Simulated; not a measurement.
# Optical spectrum of ZnS, level by level, part 2 of 2

Settings are changed, step by step, from a base run on ZnS. The cell comes from an older database entry, whose edges can differ from later determinations, mostly by under a per cent.

DFT, PBE, plane-wave PAW, default files, scalar-relativistic, independent-particle optical response without local fields.

So far, electronic dielectric constant ε∞, mean over x, y and z (by symmetry where fewer were run): step 2 (spectrum) 6.30.

The database entry behind the starting cell differs from later determinations by our own check (about 0.1 % short), so it need not match the best structure at ambient conditions.

In doubt: masses and optical values from hybrid runs of this build are listed as unsure, which bears on optical spectra.

**5. Functional r2SCAN**

r2SCAN is a meta-GGA; through the kinetic-energy density it tends to open gaps somewhat over a GGA.

This step: DFT, r2SCAN, plane-wave PAW, default files, scalar-relativistic, independent-particle optical response without local fields.

Input file input.yaml:

```yaml
crystal:
  lattice:
    - [0.0, 2.702, 2.702]
    - [2.702, 0.0, 2.702]
    - [2.702, 2.702, 0.0]
  atoms:
    - { symbol: Zn, position: [0.75, 0.75, 0.75] }
    - { symbol: S, position: [0.0, 0.0, 0.0] }
kpoints:
  mp_grid: { grid: [7, 7, 7] }
scf:
  occupations: { method: fixed }
hamiltonian:
  xc: r2scan
  pseudopotentials: { kind: paw }
output:
  optics:
    e_range: [0, 20]
    de: 0.05
    sigma: 0.1
    nscf_kmesh: { grid: [10, 10, 10] }
    bands: { spectra_wanted_up_to: 20 }
```

Started as:

```sh
> dft run input.yaml --threads 4 --pin off --max-ram 8192MiB --backend cpu --events-out ev --progress --plain --runs-dir out
```

Numbers of over 12 decimals in the logs are rounded to 6 here.

The program printed:

```text
[...]
Crystal: 2 atoms, lattice volume = 39.454 Å³
Basis set: ecut = 500 eV, 965 PW (Γ), exchange–correlation on 120×120×120 points (64 copies of the dense FFT grid, shifted against one another)
Bands: 13, of which v1, the nominal top of the filled ones, is band 9 counted from 1 (8 counted from 0)
[...]
k-points: 20 of 343 (time reversal used)
[...]
SCF 1 converged in 8 iterations: F = -4233.449127 eV  dr2 = 2.36e-12
[...]
SCF converged after 8 iterations
Free energy (F): -4233.449127 eV
[...]
Fermi energy:    5.509168 eV
[...]
(head of the table of spectra)
# eps_inf(xx yy zz) = 5.630632 5.630632 5.630632
# eps_inf_bands = all
# eps_inf_summed_bands(xx yy zz) = 5.570950 5.570950 5.570950
# eps_inf_completed(xx yy zz) = 5.630632 5.630632 5.630632
# k_sum = mesh_cells
# eps2_relative_error = 0.0009
# eps_inf_relative_error = 0.0037
# f_sum_n_eff(xx yy zz) = 9.303382 9.303382 9.303382 of n_electrons = 18.000000
# f_sum_n_eff_momentum_only(xx yy zz) = 9.198575 9.198575 9.198575
# n_bands = 30
# n_bands_set_by = photon_energy
# valid_up_to_ev = 32.815069
# evaluated_top_ev = 49.800000
# all_electron_strengths = true
# band_completion = completed
# lanczos_steps = 8
# wanted_up_to_ev = 20.000000
# change_inside_cells = 0.0002 (estimated)
```

Elapsed: 10 s, on 4 threads of Arm Neoverse V2, shared host; peak memory 0.68 GiB.

Read-outs, printed or worked out from the files:

```
electronic dielectric constant ε∞, mean over x, y and z (by symmetry where fewer were run)                                                          : 5.631
absorption onset, first axis (α over 10⁴ cm⁻¹, or the direct gap if that lies higher)                                                               : 2.696 eV
main peak of Im epsilon, first axis                                                                                                                 : 6.390 eV
photocurrent from vertical transitions in a film 500 nm thick on a perfect mirror (two passes), AM1.5G, no front reflection, all carriers collected : 3.923 mA/cm²
least direct gap on the mesh                                                                                                                        : 2.665 eV
bands summed                                                                                                                                        : 30
spectra valid up to                                                                                                                                 : 32.82 eV
electrons in the f-sum                                                                                                                              : 9.303
```

The Im ε has structure finer than the step of the table below, so its rows give means over 0.5 eV, whole bins alone (the curve runs from 0 to 20 eV). Peaks (eV: height): base run 5.95: 21.8, 7.40: 10.6; functional r2SCAN 6.40: 20.5, 7.85: 9.85.

The runs together. Table of Im ε by photon energy; means over each step:

```
photon energy (eV)  base run  functional r2SCAN
               1.5         0                  0
               2.0     0.115                  0
               2.5     0.823             0.0510
               3.0      1.23              0.623
               3.5      1.73              1.000
               4.0      3.81               1.43
               4.5      6.18               3.10
               5.0      5.41               5.56
               5.5      6.90               4.98
               6.0      16.7               7.64
               6.5      9.48               15.6
               7.0      6.71               8.79
               7.5      9.34               6.66
               8.0      7.51               8.87
               8.5      5.07               7.33
               9.0      3.81               4.89
               9.5      2.79               3.67
              10.0      2.49               2.74
              10.5      2.80               2.43
              11.0      2.03               2.74
              11.5      1.59               2.19
              12.0      1.58               1.63
              12.5      1.36               1.53
              13.0      1.09               1.42
              13.5      1.06               1.12
              14.0     0.864               1.05
              14.5     0.615              0.968
              15.0     0.548              0.678
              15.5     0.512              0.564
              16.0     0.438              0.529
              16.5     0.451              0.461
              17.0     0.447              0.436
              17.5     0.407              0.436
              18.0     0.407              0.442
              18.5     0.343              0.433
              19.0     0.455              0.375
              19.5     0.443              0.358
```

ε∞ goes from 6.30 to 5.63, the least direct gap goes from 2.11 to 2.66 eV, the onset goes from 2.14 to 2.70 eV and the main peak goes from 5.94 to 6.39 eV, at 1.6 times the base run's time.

**6. Functional LDA**

Another local or semilocal functional on the same cell shows how much of the result is the choice of functional.

This step: DFT, LDA, plane-wave PAW, default files, scalar-relativistic, independent-particle optical response without local fields.

input.yaml, as its differences from that of step 5:

```diff
@@ -13,3 +13,3 @@
 hamiltonian:
-  xc: r2scan
+  xc: lda
   pseudopotentials: { kind: paw }
```

The program printed:

```text
[...]
Crystal: 2 atoms, lattice volume = 39.454 Å³
Basis set: ecut = 420 eV, 749 PW (Γ)
Bands: 13, of which v1, the nominal top of the filled ones, is band 9 counted from 1 (8 counted from 0)
[...]
k-points: 20 of 343 (time reversal used)
[...]
SCF 1 converged in 8 iterations: F = -4117.403694 eV  dr2 = 1.45e-12
[...]
SCF converged after 8 iterations
Free energy (F): -4117.403694 eV
[...]
Fermi energy:    5.507422 eV
[...]
(head of the table of spectra)
# eps_inf(xx yy zz) = 6.703076 6.703076 6.703076
# eps_inf_bands = all
# eps_inf_summed_bands(xx yy zz) = 6.640420 6.640420 6.640420
# eps_inf_completed(xx yy zz) = 6.703076 6.703076 6.703076
# k_sum = mesh_cells
# eps2_relative_error = 0.0009
# eps_inf_relative_error = 0.0037
# f_sum_n_eff(xx yy zz) = 8.918015 8.918015 8.918015 of n_electrons = 18.000000
# f_sum_n_eff_momentum_only(xx yy zz) = 9.755520 9.755520 9.755520
# n_bands = 30
# n_bands_set_by = photon_energy
# valid_up_to_ev = 31.261535
# evaluated_top_ev = 47.350000
# all_electron_strengths = true
# band_completion = completed
# lanczos_steps = 8
# wanted_up_to_ev = 20.000000
# change_inside_cells = 0.0002 (estimated)
```

Run time: 6.3 s. Hardware: 4 threads; peak memory 0.56 GiB; 24 s of CPU time.

Numbers from this step:

```
electronic dielectric constant ε∞, mean over x, y and z (by symmetry where fewer were run)                                                          : 6.703
absorption onset, first axis (α over 10⁴ cm⁻¹, or the direct gap if that lies higher)                                                               : 1.897 eV
main peak of Im epsilon, first axis                                                                                                                 : 5.765 eV
photocurrent from vertical transitions in a film 500 nm thick on a perfect mirror (two passes), AM1.5G, no front reflection, all carriers collected : 16.67 mA/cm²
least direct gap on the mesh                                                                                                                        : 1.857 eV
spectra valid up to                                                                                                                                 : 31.26 eV
electrons in the f-sum                                                                                                                              : 8.918
```

The Im ε has structure finer than the step of the table below, so its rows give means over 0.5 eV, whole bins alone (the curve runs from 0 to 20 eV). Peaks (eV: height): base run 5.95: 21.8, 7.40: 10.6; functional LDA 5.75: 22.5, 7.25: 10.6.

The runs together. Im ε against photon energy; means over each step:

```
photon energy (eV)  base run  functional LDA
               1.5         0         0.00115
               2.0     0.115           0.513
               2.5     0.823            1.12
               3.0      1.23            1.52
               3.5      1.73            2.28
               4.0      3.81            5.80
               4.5      6.18            6.05
               5.0      5.41            5.53
               5.5      6.90            11.6
               6.0      16.7            14.9
               6.5      9.48            8.23
               7.0      6.71            7.65
               7.5      9.34            9.06
               8.0      7.51            6.73
               8.5      5.07            4.69
               9.0      3.81            3.51
               9.5      2.79            2.56
              10.0      2.49            2.47
              10.5      2.80            2.62
              11.0      2.03            1.89
              11.5      1.59            1.50
              12.0      1.58            1.54
              12.5      1.36            1.26
              13.0      1.09            1.02
              13.5      1.06            1.04
              14.0     0.864           0.798
              14.5     0.615           0.586
              15.0     0.548           0.533
              15.5     0.512           0.504
              16.0     0.438           0.429
              16.5     0.451           0.452
              17.0     0.447           0.439
              17.5     0.407           0.384
              18.0     0.407           0.396
              18.5     0.343           0.329
              19.0     0.455           0.427
              19.5     0.443           0.455
```

ε∞ goes from 6.30 to 6.70, the least direct gap goes from 2.11 to 1.86 eV, the onset goes from 2.14 to 1.90 eV and the main peak goes from 5.94 to 5.76 eV, at about the same cost.

**7. Functional PBEsol**

Against step 2, at the same geometry, the functional changes.

This step: DFT, PBEsol, plane-wave PAW, default files, scalar-relativistic, independent-particle optical response without local fields.

input.yaml, as its differences from that of step 6:

```diff
@@ -13,3 +13,3 @@
 hamiltonian:
-  xc: lda
+  xc: pbesol
   pseudopotentials: { kind: paw }
```

Total energies of two functionals don't compare.

The program printed:

```text
[...]
Crystal: 2 atoms, lattice volume = 39.454 Å³
Basis set: ecut = 420 eV, 749 PW (Γ)
Bands: 13, of which v1, the nominal top of the filled ones, is band 9 counted from 1 (8 counted from 0)
[...]
k-points: 20 of 343 (time reversal used)
[...]
SCF 1 converged in 8 iterations: F = -4167.432983 eV  dr2 = 4.99e-13
[...]
SCF converged after 8 iterations
Free energy (F): -4167.432983 eV
[...]
Fermi energy:    5.687308 eV
[...]
(head of the table of spectra)
# eps_inf(xx yy zz) = 6.531099 6.531099 6.531099
# eps_inf_bands = all
# eps_inf_summed_bands(xx yy zz) = 6.468812 6.468812 6.468812
# eps_inf_completed(xx yy zz) = 6.531099 6.531099 6.531099
# k_sum = mesh_cells
# eps2_relative_error = 0.0009
# eps_inf_relative_error = 0.0037
# f_sum_n_eff(xx yy zz) = 8.932977 8.932977 8.932977 of n_electrons = 18.000000
# f_sum_n_eff_momentum_only(xx yy zz) = 9.722973 9.722973 9.722973
# n_bands = 30
# n_bands_set_by = photon_energy
# valid_up_to_ev = 31.323432
# evaluated_top_ev = 47.500000
# all_electron_strengths = true
# band_completion = completed
# lanczos_steps = 8
# wanted_up_to_ev = 20.000000
# change_inside_cells = 0.0002 (estimated)
```

Run time: 6.4 s. Hardware: 4 threads; peak memory 0.56 GiB.

Read-outs, printed or worked out from the files:

```
electronic dielectric constant ε∞, mean over x, y and z (by symmetry where fewer were run)                                                          : 6.531
absorption onset, first axis (α over 10⁴ cm⁻¹, or the direct gap if that lies higher)                                                               : 2.011 eV
main peak of Im epsilon, first axis                                                                                                                 : 5.829 eV
photocurrent from vertical transitions in a film 500 nm thick on a perfect mirror (two passes), AM1.5G, no front reflection, all carriers collected : 14.03 mA/cm²
least direct gap on the mesh                                                                                                                        : 1.972 eV
spectra valid up to                                                                                                                                 : 31.32 eV
electrons in the f-sum                                                                                                                              : 8.933
```

The Im ε has structure finer than the step of the table below, so its rows give means over 0.5 eV, whole bins alone (the curve runs from 0 to 20 eV). Peaks (eV: height): base run 5.95: 21.8, 7.40: 10.6; functional PBEsol 5.85: 22.1, 7.30: 10.6.

The runs together. The Im ε by photon energy; means over each step:

```
photon energy (eV)  base run  functional PBEsol
               1.5         0                  0
               2.0     0.115              0.302
               2.5     0.823              0.984
               3.0      1.23               1.37
               3.5      1.73               1.98
               4.0      3.81               4.87
               4.5      6.18               6.09
               5.0      5.41               5.45
               5.5      6.90               9.64
               6.0      16.7               16.0
               6.5      9.48               8.75
               7.0      6.71               7.39
               7.5      9.34               9.28
               8.0      7.51               7.01
               8.5      5.07               4.79
               9.0      3.81               3.59
               9.5      2.79               2.68
              10.0      2.49               2.55
              10.5      2.80               2.71
              11.0      2.03               1.92
              11.5      1.59               1.55
              12.0      1.58               1.57
              12.5      1.36               1.29
              13.0      1.09               1.06
              13.5      1.06               1.05
              14.0     0.864              0.813
              14.5     0.615              0.594
              15.0     0.548              0.540
              15.5     0.512              0.499
              16.0     0.438              0.442
              16.5     0.451              0.452
              17.0     0.447              0.439
              17.5     0.407              0.396
              18.0     0.407              0.400
              18.5     0.343              0.342
              19.0     0.455              0.457
              19.5     0.443              0.438
```

ε∞ goes from 6.30 to 6.53, the least direct gap goes from 2.11 to 1.97 eV, the onset goes from 2.14 to 2.01 eV and the main peak goes from 5.94 to 5.83 eV, at about the same cost.

**8. Runs side by side**

Times are for 4 threads of Arm Neoverse V2, shared host. The runs compared:

```
no.                                                        run  electronic dielectric constant ε∞, mean over x, y and z (by symmetry where fewer were run)  least direct gap on the mesh (eV)     time  memory (GiB)
  1                                                   spectrum                                                                                       6.305                              2.109    6.3 s          0.56
  2  base functional on a coarse mesh, 7×7×7 (k not converged)                                                                                       6.415                              2.106    1.2 s          0.28
  3                             hybrid HSE06 (k not converged)                                                                                       4.900                              3.340  3.3 min          0.83
  4                                          functional r2SCAN                                                                                       5.631                              2.665     10 s          0.68
  5                                             functional LDA                                                                                       6.703                              1.857    6.3 s          0.56
  6                                          functional PBEsol                                                                                       6.531                              1.972    6.4 s          0.56
```

**9. What came out**

| Property | Result |
| --- | --- |
| electronic dielectric constant ε∞, mean over x, y and z (by symmetry where fewer were run) (independent particles) | 6.30 |
| absorption onset, first axis (α over 10⁴ cm⁻¹, or the direct gap if that lies higher) | 2.14 eV |
| main peak of Im epsilon, first axis | 5.94 eV |
| photocurrent from vertical transitions in a film 500 nm thick on a perfect mirror (two passes), AM1.5G, no front reflection, all carriers collected | 11.3 mA/cm² |

What this shows: ε∞ moves most in “hybrid HSE06, against base functional on a coarse mesh, 7×7×7” (-24 %), “functional r2SCAN” (-11 %) and “functional LDA” (+6 %). The absorption coefficient passes 10⁴ cm⁻¹ at 2.14 eV, inside the visible range. Across the runs of step 8 the electronic dielectric constant ε∞, mean over x, y and z (by symmetry where fewer were run) runs from 4.90 (hybrid HSE06 (k not converged)) to 6.70 (functional LDA), while the wall time spans a factor of 169. Excitons and phonon-assisted transitions are missing, and so are local fields; PBE gaps are as a rule too small, which pulls the onset down and ε∞ up. In the base run ε includes the program's bounded estimate of what the bands above those summed add.

[Logs are printed without paths, hosts, clocks, repeated set-up lines and the standing remarks that a program may print on its own settings, such as how far it seeks lower states.]

[Hosts, paths, dates, database ids (printed as entryN), source tags and the programs' standing remarks are cut or masked in the printed files.]
